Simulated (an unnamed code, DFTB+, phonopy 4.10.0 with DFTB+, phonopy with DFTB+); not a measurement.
# MoS2 (P-6m2): a ladder for phonons, part 4 of 4

Wanted: phonons of MoS2 (P-6m2) from tight binding beside DFT.

unnamed code; DFT LDA, scalar-relativistic, plane waves, PAW (first level; the others are named where they enter).

So far, highest frequency (cm⁻¹): step 5 (linear response in the unnamed code, LDA) 478; step 8 (from forces to phonons, DFTB+ GFN1-xTB) 436.

## 12. Force constants by phonopy, DFTB+ GFN1-xTB (own cell)

Level of this step: GFN1-xTB tight binding, periodic (phonopy 4.10.0 with DFTB+).

Input file phonons.py:

```python
import numpy as np
import phonopy

ph = phonopy.load('phonopy_disp.yaml', produce_fc=False, is_nac=False)
f = np.load('forces.npy')
ph.forces = f - f.mean(axis=1, keepdims=True)
ph.produce_force_constants()
ph.symmetrize_force_constants()
ph.run_mesh([4, 4, 1], is_gamma_center=True)
m = ph.get_mesh_dict()
for q, w, x in zip(m['qpoints'], m['weights'], m['frequencies']):
    print('q', np.round(q, 4), 'weight', w, 'THz', np.round(x, 3))
ph.run_mesh([15, 15, 15], is_gamma_center=True)
ph.run_thermal_properties(temperatures=[100, 300], cutoff_frequency=0.05)
for t, F, S, C in zip(*ph.thermal_properties.thermal_properties):
    print(f'T {t:.0f} K  F {F:.3f} kJ/mol  S {S:.3f} J/K/mol  Cv {C:.3f} J/K/mol')
```

Run with:

```
$ python phonons.py
```

Log:

```text
<dir> DeprecationWarning: get_mesh_dict() is deprecated. Use the mesh property to access the Mesh result object; its qpoints, weights, frequencies, eigenvectors, and group_velocities attributes replace the dict keys.
  m = ph.get_mesh_dict()
q [0. 0. 0.] weight 1 THz [-0.    -0.     0.     7.261  7.261  9.237  9.237  9.679 12.31 ]
q [0.25 0.   0.  ] weight 6 THz [ 2.187  2.544  4.104  7.21   8.048  8.154  9.272 10.101 10.929]
q [-0.5  0.   0. ] weight 3 THz [ 3.492  4.286  5.301  7.138  8.001  8.048  9.239  9.695 10.155]
q [0.25 0.25 0.  ] weight 6 THz [3.952 4.193 4.699 7.335 7.812 8.247 9.374 9.454 9.973]
T 100 K  F 11.945 kJ/mol  S 20.737 J/K/mol  Cv 33.071 J/K/mol
T 300 K  F 1.615 kJ/mol  S 78.224 J/K/mol  Cv 66.393 J/K/mol
```

Worked out from the results:

```
mean frequency                                                     : 236 cm⁻¹
Debye temperature (second moment)                                  : 470 K
logarithmic mean frequency                                         : 210.6 cm⁻¹
highest optical zone-centre mode (no LO-TO term)                   : 410.6 cm⁻¹
lowest optical zone-centre mode                                    : 242.2 cm⁻¹
lowest mode on the q mesh (acoustic ones at the zone centre apart) : 72.95 cm⁻¹
zero-point energy per atom                                         : 43.88 meV
heat capacity at 300 K                                             : 22.17 J/(mol atoms K)
vibrational entropy at 300 K                                       : 26.23 J/(mol atoms K)
```

No LO-TO term; unit eigenvectors of the mass-weighted matrix. Modes at Γ, with each element's share of the kinetic energy:

| mode | frequency (cm⁻¹) | Mo % | S % |
| --- | --- | --- | --- |
| 1 | 0.0 | 60 | 40 |
| 2 | 0.0 | 60 | 40 |
| 3 | 0.0 | 60 | 40 |
| 4 | 242.2 | 0 | 100 |
| 5 | 242.2 | 0 | 100 |
| 6 | 308.1 | 40 | 60 |
| 7 | 308.1 | 40 | 60 |
| 8 | 322.9 | 0 | 100 |
| 9 | 410.6 | 40 | 60 |

Frequencies (cm⁻¹) at each irreducible wavevector; negative means imaginary. Frequencies by wavevector:

| q (fractions) | star | mode 1 | mode 2 | mode 3 | mode 4 | mode 5 | mode 6 | mode 7 | mode 8 | mode 9 |
| --- | --- | --- | --- | --- | --- | --- | --- | --- | --- | --- |
| 0 0 0 | 1 | 0 | 0 | 0 | 242.2 | 242.2 | 308.1 | 308.1 | 322.9 | 410.6 |
| 0.25 0 0 | 6 | 72.95 | 84.84 | 136.9 | 240.5 | 268.4 | 272 | 309.3 | 336.9 | 364.6 |
| -0.5 0 0 | 3 | 116.5 | 142.9 | 176.8 | 238.1 | 266.9 | 268.5 | 308.2 | 323.4 | 338.8 |
| 0.25 0.25 0 | 6 | 131.8 | 139.9 | 156.7 | 244.7 | 260.6 | 275.1 | 312.7 | 315.4 | 332.6 |

Phonopy, no LO-TO term. The phonon branches at the labelled points (cm⁻¹):

| point | branch 1 | branch 2 | branch 3 | branch 4 | branch 5 | branch 6 | branch 7 | branch 8 | branch 9 |
| --- | --- | --- | --- | --- | --- | --- | --- | --- | --- |
| Γ | 0 | 0 | 0 | 242 | 242 | 308 | 308 | 323 | 411 |
| halfway | 73 | 85 | 137 | 240 | 268 | 272 | 309 | 337 | 365 |
| M | 116 | 143 | 177 | 238 | 267 | 268 | 308 | 323 | 339 |
| halfway | 130 | 150 | 164 | 245 | 264 | 266 | 313 | 314 | 334 |
| K | 134 | 160 | 160 | 252 | 259 | 265 | 300 | 319 | 328 |
| halfway | 89 | 100 | 145 | 241 | 266 | 273 | 311 | 336 | 352 |
| Γ | 0 | 0 | 0 | 242 | 242 | 308 | 308 | 323 | 411 |
| halfway | 0 | 0 | 0 | 242 | 242 | 308 | 308 | 323 | 411 |
| A | 0 | 0 | 0 | 242 | 242 | 308 | 308 | 323 | 411 |
| halfway | 73 | 85 | 137 | 240 | 268 | 272 | 309 | 337 | 365 |
| L | 116 | 143 | 177 | 238 | 267 | 268 | 308 | 323 | 339 |
| halfway | 130 | 150 | 164 | 245 | 264 | 266 | 313 | 314 | 334 |
| H | 134 | 160 | 160 | 252 | 259 | 265 | 300 | 319 | 328 |
| halfway | 89 | 100 | 145 | 241 | 266 | 273 | 311 | 336 | 352 |
| A | 0 | 0 | 0 | 242 | 242 | 308 | 308 | 323 | 411 |
| jump to L | 116 | 143 | 177 | 238 | 267 | 268 | 308 | 323 | 339 |
| halfway | 116 | 143 | 177 | 238 | 267 | 268 | 308 | 323 | 339 |
| M | 116 | 143 | 177 | 238 | 267 | 268 | 308 | 323 | 339 |
| jump to H | 134 | 160 | 160 | 252 | 259 | 265 | 300 | 319 | 328 |
| halfway | 134 | 160 | 160 | 252 | 259 | 265 | 300 | 319 | 328 |
| K | 134 | 160 | 160 | 252 | 259 | 265 | 300 | 319 | 328 |

The phonon branches as a text plot (rows in cm⁻¹):

```
    402 |***                    *******                     **
    385 |   *                  *       **                 **
    368 |    *                *                          *
    351 |     *              *           *              *
    334 | ************************   ************************ ***
    317 |********************************************************
    299 |***          ****      **   **          ****       *   *
    282 |   *  *          ***  *       ** *          ***  **
    265 |   ********************       ********************   ***
    248 |******     **********************     ***************  *
    231 |      *****                      *****               **
    214 |
    197 |
    180 |       ****                        ***               **
    163 |      *    ********              **   ********         *
    145 |    **  *****   ** **           *  *****   ** **     **
    128 |       *   ********  *            *   ********  *      *
    111 |      *****        *  *        * *****        *  *   **
     94 |   * *              **        * *              ** *
     77 |  * *                **      * *                **
     60 | * *                   *    * **                  **
     43 |  **                  **     **                  * *
     26 |***                    **   **                    **
      9 |**                      *****                       *
         Γ        M    K          Γ A        L     H        A|M|K
```

The phonon density of states has structure finer than the step of the table below, so its rows give means over 10 cm⁻¹, whole bins alone (the curve runs from -10 to 433 cm⁻¹). Peaks (cm⁻¹: height): Mo 132.1: 0.0263, 159.9: 0.0297, 310.4: 0.0439, 335.4: 0.0222; S 157.2: 0.0142, 240.7: 0.102, 265.8: 0.107, 310.4: 0.0673, 335.4: 0.0783.

Phonopy on the run's constants, 19x19x5 mesh, Gaussian sigma 3.2 cm-1. Phonon density of states against wavenumber; means over each step; values in 1/cm⁻¹/cell:

| wavenumber (cm⁻¹) | Mo | S |
| --- | --- | --- |
| 0 | 6.4e-4 | 4.3e-4 |
| 10 | 0.00131 | 9.1e-4 |
| 20 | 0.00242 | 0.00171 |
| 30 | 0.00349 | 0.00251 |
| 40 | 0.00303 | 0.00221 |
| 50 | 0.00463 | 0.00340 |
| 60 | 0.00483 | 0.00348 |
| 70 | 0.00591 | 0.00431 |
| 80 | 0.00749 | 0.00528 |
| 90 | 0.00803 | 0.00559 |
| 100 | 0.0104 | 0.00714 |
| 110 | 0.0159 | 0.0102 |
| 120 | 0.0204 | 0.0125 |
| 130 | 0.0229 | 0.0110 |
| 140 | 0.0189 | 0.00887 |
| 150 | 0.0182 | 0.00862 |
| 160 | 0.0262 | 0.0120 |
| 170 | 0.0149 | 0.00526 |
| 180 | 0.00364 | 0.00117 |
| 190 | 9.8e-6 | 2.8e-6 |
| 200 | 0 | 0 |
| 210 | 0 | 0 |
| 220 | 0 | 1.0e-6 |
| 230 | 1.3e-6 | 0.00448 |
| 240 | 7.5e-5 | 0.0732 |
| 250 | 2.0e-4 | 0.0309 |
| 260 | 0.00122 | 0.0581 |
| 270 | 0.00291 | 0.0903 |
| 280 | 0.00185 | 0.0268 |
| 290 | 0.00125 | 0.00456 |
| 300 | 0.00554 | 0.0103 |
| 310 | 0.0340 | 0.0526 |
| 320 | 0.0159 | 0.0275 |
| 330 | 0.0146 | 0.0463 |
| 340 | 0.0145 | 0.0462 |
| 350 | 0.00301 | 0.00498 |
| 360 | 0.00241 | 0.00355 |
| 370 | 0.00244 | 0.00359 |
| 380 | 0.00208 | 0.00306 |
| 390 | 0.00185 | 0.00273 |
| 400 | 0.00177 | 0.00261 |
| 410 | 9.3e-4 | 0.00139 |
| 420 | 3.3e-5 | 4.9e-5 |

Harmonic thermodynamic functions per atom, summed over the density of states scaled to three modes an atom; melting is ignored. Thermodynamic functions:

| T (K) | F_vib (meV/atom) | S (J/mol-atom/K) | C_V (J/mol-atom/K) |
| --- | --- | --- | --- |
| 0 | 43.88 | 0 | 0 |
| 50 | 43.49 | 2.13 | 3.902 |
| 100 | 41.19 | 7.031 | 11.06 |
| 200 | 28.2 | 17.76 | 19.36 |
| 300 | 5.2 | 26.23 | 22.17 |
| 400 | -25.51 | 32.79 | 23.32 |
| 500 | -62.32 | 38.06 | 23.88 |
| 600 | -104.1 | 42.44 | 24.2 |
| 700 | -150.1 | 46.19 | 24.39 |
| 800 | -199.7 | 49.45 | 24.52 |
| 900 | -252.5 | 52.35 | 24.61 |
| 1000 | -308.1 | 54.95 | 24.67 |

The highest mode goes from 478 cm⁻¹ in the first level to 411 cm⁻¹, in a cell 10.4 % larger, which alone would push it that way.

## 13. The two compared: unnamed-code LDA and DFTB+ GFN1-xTB (own cell)

Modes are paired by rank here, not by symmetry.

Worked out from the results:

```
root-mean-square difference : 67.6 cm⁻¹
largest difference          : 93.67 cm⁻¹
```

The 12 of 33 modes that differ most. Frequencies side by side:

| q (reciprocal lattice) | mode | unnamed-code LDA (cm⁻¹) | DFTB+ GFN1-xTB (own cell) (cm⁻¹) |
| --- | --- | --- | --- |
| 0 0 0 | 6 | 392.4 | 308.1 |
| 0 0 0 | 7 | 392.4 | 308.1 |
| 0 0 0 | 8 | 411.8 | 322.9 |
| 0 0.25 0 | 6 | 365.7 | 272 |
| 0 0.25 0 | 7 | 384.7 | 309.3 |
| 0 0.25 0 | 8 | 417.9 | 336.9 |
| 0 -0.5 0 | 6 | 358.6 | 268.5 |
| 0 -0.5 0 | 9 | 416.6 | 338.8 |
| 0.25 0.25 0 | 4 | 326.2 | 244.7 |
| 0.25 0.25 0 | 5 | 338.9 | 260.6 |
| 0.25 0.25 0 | 8 | 391.4 | 315.4 |
| 0.25 0.25 0 | 9 | 408.3 | 332.6 |

Differences on the mesh leave out the acoustic modes at Γ and count each listed wavevector once.

The largest difference on the solved modes is 93.7 cm⁻¹, 20 % of the first level's highest frequency, between 366 and 272 cm⁻¹ as paired by rank.

## 14. Relaxing the atoms, DFTB+ GFN2-xTB

The cell is kept, and the atoms are brought to rest at this level, so that the force constants belong to its own geometry. Extended tight binding keeps a minimal basis and fitted matrix elements, to save cost against DFT; its parameters were fitted to molecules.

This step: GFN2-xTB tight binding, periodic (DFTB+ 25.1).

Input file relax.py:

```python
import os
import numpy as np
from ase.io import read, write
from ase.units import Rydberg
from ase.calculators.dftb import Dftb
from ase.constraints import FixSymmetry
from ase.optimize import BFGS

def calculator(label):
    return Dftb(label=label, directory=label, kpts={'size': (9, 9, 2), 'gamma': True}, Hamiltonian_='xTB', Hamiltonian_Method='GFN2-xTB', Hamiltonian_SCCTolerance=1e-8, Hamiltonian_MaxSCCIterations=200, Hamiltonian_Filling='Fermi { Temperature [K] = 300 }', Hamiltonian_Mixer='Broyden { MixingParameter = 0.1 }')

atoms = read('POSCAR')
atoms.set_constraint(FixSymmetry(atoms))
atoms.calc = calculator('relax')
opt = BFGS(atoms, trajectory='relax.traj')
if not opt.run(fmax=0.002, steps=60):
    raise RuntimeError('relaxation not converged')
print('cell', atoms.cell.cellpar().round(4), 'volume per atom', round(atoms.get_volume() / len(atoms), 4))
atoms.set_constraint()
if not os.environ.get('OMPI_COMM_WORLD_RANK', '0').strip('0'):
    write('POSCAR_relaxed', atoms, format='vasp', direct=True, parallel=False)
```

Input file POSCAR:

```
Mo S 
 1.0000000000000000
     3.1199955583101540   -0.0000000000288675    0.0000000000000000
    -1.5599977791300770    2.7019954132056401    0.0000000000000000
     0.0000000000000000    0.0000000000000000   17.3388574198999983
 Mo  S  
   1   2
Direct
  0.0000000000000000 -0.0000000000000000  0.0000000000000000
  0.3333333333333333  0.6666666666666666  0.0895569628000000
  0.3333333333333333  0.6666666666666666  0.9104430372000003
```

Run with:

```
$ OMP_NUM_THREADS=2 python relax.py
```

Log:

```text
[clock times left out]
Step          Energy          fmax
BFGS:    0     -238.628846        0.844509
BFGS:    1     -238.650775        0.656943
BFGS:    2     -238.694102        0.107720
BFGS:    3     -238.697255        0.003807
BFGS:    4     -238.697339        0.000051
cell [  3.12     3.12    17.3389  90.      90.     120.    ] volume per atom 48.7234
```

Relaxation path:

| step | energy less that of the first step (eV) | largest force (eV/Å) |
| --- | --- | --- |
| 1 | 0.0000 | 0.8445 |
| 2 | -0.0219 | 0.6569 |
| 3 | -0.0653 | 0.1077 |
| 4 | -0.0684 | 0.0038 |
| 5 | -0.0685 | 0.0001 |

The atoms that moved most (Å):

| atom | dx | dy | dz | length |
| --- | --- | --- | --- | --- |
| S3 | 0.000 | 0.000 | -0.063 | 0.063 |
| S2 | 0.000 | 0.000 | 0.063 | 0.063 |

The relaxed structure:

```cif
data_structure
_symmetry_space_group_name_H-M 'P 1'
_symmetry_Int_Tables_number 1
_cell_length_a 3.1200
_cell_length_b 3.1200
_cell_length_c 17.3389
_cell_angle_alpha 90.000
_cell_angle_beta 90.000
_cell_angle_gamma 120.000
_cell_volume 146.17
loop_
_atom_site_label
_atom_site_type_symbol
_atom_site_fract_x
_atom_site_fract_y
_atom_site_fract_z
_atom_site_occupancy
Mo1 Mo 0.00000 0.00000 0.00000 1
S2 S 0.33333 0.66667 0.09319 1
S3 S 0.33333 0.66667 0.90681 1
```

Worked out from the results:

```
volume per atom : 48.72 Å³
```

The free energy falls by 22.8 meV an atom, and the optimiser's largest gradient ends at 5.1e-5 eV/Å.

## 15. Displaced cells, DFTB+ GFN2-xTB

Input file forces.py:

```python
import os
import numpy as np
from ase.io import read, write
from ase.units import Rydberg
from ase.calculators.dftb import Dftb
from glob import glob

def calculator(label):
    return Dftb(label=label, directory=label, kpts={'size': (3, 3, 2), 'gamma': True}, Hamiltonian_='xTB', Hamiltonian_Method='GFN2-xTB', Hamiltonian_SCCTolerance=1e-8, Hamiltonian_MaxSCCIterations=200, Hamiltonian_Filling='Fermi { Temperature [K] = 300 }', Hamiltonian_Mixer='Broyden { MixingParameter = 0.1 }')

forces = []
for name in sorted(glob('POSCAR-*')):
    atoms = read(name, format='vasp')
    atoms.calc = calculator(name.replace('POSCAR', 'disp'))
    forces.append(atoms.get_forces())
    print(name, 'energy', round(atoms.get_potential_energy(), 6), 'eV  largest force', round(float(abs(forces[-1]).max()), 5), 'eV/A', flush=True)
np.save('forces.npy', np.array(forces))
```

Input file POSCAR:

```
Mo S 
 1.0000000000000000
     3.1199955715391310    0.0000000000000000    0.0000000000000000
    -1.5599977857695655    2.7019954246478362    0.0000000000000000
     0.0000000000000000    0.0000000000000000   17.3388573999999949
 Mo  S  
   1   2
Direct
  0.0000000000000000  0.0000000000000000  0.0000000000000000
  0.3333333333333333  0.6666666666666666  0.0931853000000000
  0.3333333333333333  0.6666666666666666  0.9068146999999999
```

Input file displace.py:

```python
import phonopy
from phonopy.interface.calculator import read_crystal_structure, write_supercells_with_displacements
cell, info = read_crystal_structure('POSCAR', interface_mode='vasp')
ph = phonopy.Phonopy(cell, supercell_matrix=[4, 4, 1], primitive_matrix='P')
ph.generate_displacements(distance=0.03)
write_supercells_with_displacements('vasp', ph.supercell, ph.supercells_with_displacements)
ph.save('phonopy_disp.yaml')
print(len(ph.supercells_with_displacements), 'displaced supercells of', len(ph.supercell), 'atoms')
```

Run with:

```
$ python displace.py
$ OMP_NUM_THREADS=2 python forces.py
```

Log:

```text
POSCAR-001 energy -3818.959565 eV  largest force 0.52205 eV/A
POSCAR-002 energy -3818.966926 eV  largest force 0.14594 eV/A
POSCAR-003 energy -3818.961747 eV  largest force 0.36791 eV/A
```

The largest force components lie between 0.15 and 0.52 eV/Å.

## 16. From forces to phonons, DFTB+ GFN2-xTB

phonons.py is that of step 12.

Run with:

```
$ python phonons.py
```

Log:

```text
<dir> DeprecationWarning: get_mesh_dict() is deprecated. Use the mesh property to access the Mesh result object; its qpoints, weights, frequencies, eigenvectors, and group_velocities attributes replace the dict keys.
  m = ph.get_mesh_dict()
q [0. 0. 0.] weight 1 THz [-0.     0.     0.     7.221  7.221  8.261  8.261  9.576 12.246]
q [0.25 0.   0.  ] weight 6 THz [ 2.415  2.911  4.299  7.256  8.309  8.489  9.399 10.253 11.244]
q [-0.5  0.   0. ] weight 3 THz [ 3.679  4.659  4.953  7.245  8.587  8.825  9.739 10.172 10.593]
q [0.25 0.25 0.  ] weight 6 THz [ 4.147  4.369  5.082  7.817  8.364  8.536  9.941 10.083 10.388]
T 100 K  F 12.539 kJ/mol  S 19.001 J/K/mol  Cv 31.439 J/K/mol
T 300 K  F 2.734 kJ/mol  S 75.165 J/K/mol  Cv 65.803 J/K/mol
```

Worked out from the results:

| Item | Value |
| --- | --- |
| mean frequency | 245.6 cm⁻¹ |
| Debye temperature (second moment) | 488 K |
| logarithmic mean frequency | 220.1 cm⁻¹ |
| highest optical zone-centre mode (no LO-TO term) | 408.5 cm⁻¹ |
| lowest optical zone-centre mode | 240.9 cm⁻¹ |
| lowest mode on the q mesh (acoustic ones at the zone centre apart) | 80.57 cm⁻¹ |
| zero-point energy per atom | 45.68 meV |
| heat capacity at 300 K | 21.97 J/(mol atoms K) |
| vibrational entropy at 300 K | 25.21 J/(mol atoms K) |

No LO-TO term; unit eigenvectors of the mass-weighted matrix. Modes at Γ, with each element's share of the kinetic energy:

| mode | frequency (cm⁻¹) | Mo % | S % |
| --- | --- | --- | --- |
| 1 | 0.0 | 60 | 40 |
| 2 | 0.0 | 60 | 40 |
| 3 | 0.0 | 60 | 40 |
| 4 | 240.9 | 0 | 100 |
| 5 | 240.9 | 0 | 100 |
| 6 | 275.6 | 40 | 60 |
| 7 | 275.6 | 40 | 60 |
| 8 | 319.4 | 0 | 100 |
| 9 | 408.5 | 40 | 60 |

Frequencies (cm⁻¹) at each irreducible wavevector; negative means imaginary. Frequencies by wavevector:

| q (fractions) | star | mode 1 | mode 2 | mode 3 | mode 4 | mode 5 | mode 6 | mode 7 | mode 8 | mode 9 |
| --- | --- | --- | --- | --- | --- | --- | --- | --- | --- | --- |
| 0 0 0 | 1 | 0 | 0 | 0 | 240.9 | 240.9 | 275.6 | 275.6 | 319.4 | 408.5 |
| 0.25 0 0 | 6 | 80.57 | 97.09 | 143.4 | 242 | 277.2 | 283.2 | 313.5 | 342 | 375.1 |
| -0.5 0 0 | 3 | 122.7 | 155.4 | 165.2 | 241.7 | 286.4 | 294.4 | 324.9 | 339.3 | 353.3 |
| 0.25 0.25 0 | 6 | 138.3 | 145.8 | 169.5 | 260.7 | 279 | 284.7 | 331.6 | 336.3 | 346.5 |

The highest mode goes from 478 cm⁻¹ in the first level to 408 cm⁻¹ in the same cell, which was relaxed with LDA and not with GFN2-xTB.

## 17. Side by side: unnamed-code LDA and DFTB+ GFN2-xTB

Modes are paired by rank here, not by symmetry.

Worked out from the results:

```yaml
root_mean_square_difference: 62.69 cm⁻¹
largest_difference: 116.8 cm⁻¹
```

The 12 of 33 modes that differ most. Frequencies side by side:

| q (reciprocal lattice) | mode | unnamed-code LDA (cm⁻¹) | DFTB+ GFN2-xTB (cm⁻¹) |
| --- | --- | --- | --- |
| 0 0 0 | 6 | 392.4 | 275.6 |
| 0 0 0 | 7 | 392.4 | 275.6 |
| 0 0 0 | 8 | 411.8 | 319.4 |
| 0 0 0 | 9 | 477.8 | 408.5 |
| 0 0.25 0 | 6 | 365.7 | 283.2 |
| 0 0.25 0 | 7 | 384.7 | 313.5 |
| 0 0.25 0 | 8 | 417.9 | 342 |
| 0 -0.5 0 | 3 | 239 | 165.2 |
| 0 -0.5 0 | 4 | 311.5 | 241.7 |
| 0 -0.5 0 | 6 | 358.6 | 294.4 |
| 0.25 0.25 0 | 4 | 326.2 | 260.7 |
| 0.25 0.25 0 | 6 | 348.8 | 284.7 |

Differences on the mesh leave out the acoustic modes at Γ and count each listed wavevector once.

The largest difference on the solved modes is 116.8 cm⁻¹, 24 % of the first level's highest frequency, between 392 and 276 cm⁻¹ as paired by rank.

## 18. All levels side by side

Results are set side by side.

The reference's highest value is that of its solved modes. Ladder, by row:

| level | volume (Å³/atom) | highest (cm⁻¹) | mean of the real modes (cm⁻¹) | deepest imaginary point, path included (cm⁻¹; 0: none) | zero-point energy (eV/cell) | CPU time (s) |
| --- | --- | --- | --- | --- | --- | --- |
| unnamed-code LDA | 48.72 | 477.8 | 298.6 | 0 | 0.1665 | 526.3 |
| DFTB+ GFN1-xTB | 48.72 | 435.8 | 257.5 | 0 | 0.1437 | – |
| DFTB+ GFN1-xTB (own cell) | 53.8 | 410.6 | 236 | 0 | 0.1316 | – |
| DFTB+ GFN2-xTB | 48.72 | 408.5 | 245.6 | 0 | 0.1369 | – |

The highest mode spans 408.5 to 477.8 cm⁻¹ over the rows.

## 19. What came out

| Item | Value |
| --- | --- |
| space group after relaxation | P-6m2 |
| volume per atom | 48.7 Å³ |
| gap on the k-mesh | 1.86 eV |
| highest optical zone-centre mode (no LO-TO term) (first level) | 477.8 cm⁻¹ |
| lowest mode on the q mesh (acoustic ones at the zone centre apart) (first level) | 88.9 cm⁻¹ |
| zero-point energy per atom (first level) | 55.5 meV |
| heat capacity at 300 K (first level) | 20.8 J/(mol atoms K) |
| highest frequency, unnamed-code LDA | 477.8 cm⁻¹ |
| highest frequency, DFTB+ GFN1-xTB | 435.8 cm⁻¹ |
| highest frequency, DFTB+ GFN1-xTB (own cell) | 410.6 cm⁻¹ |
| highest frequency, DFTB+ GFN2-xTB | 408.5 cm⁻¹ |

**Reading.** In the first level's cell, DFTB+ GFN1-xTB misses unnamed-code LDA by 9.6 %, and DFTB+ GFN2-xTB, the farthest, misses it by 13 % of its highest frequency (root mean square). Each in its own relaxed cell, DFTB+ GFN1-xTB misses unnamed-code LDA by 14 % of its highest frequency (root mean square). With unnamed-code LDA, MoS2 is stable on the wavevectors solved, and its spectrum reaches 478 cm⁻¹. Where modes are paired by rank, a crossing of modes can hide larger changes than these shares show. No LO-TO term was added to the displaced-cell results, so polar modes near Γ lack their splitting. Fitted and semiempirical models are trusted only near the systems that they were fitted to. These are harmonic frequencies at zero temperature: anharmonic shifts and linewidths and thermal expansion are left out. The structure comes from a database and need not be the phase that is stable at ambient conditions.

[Host names and launcher messages were left out of these logs when they were recorded.]

[Logs are printed without paths, hosts, clocks, repeated set-up lines and the standing remarks that a program may print on its own settings, such as how far it seeks lower states.]

[Hosts, paths, dates, database ids (printed as entryN), source tags and the programs' standing remarks are cut or masked in the printed files.]
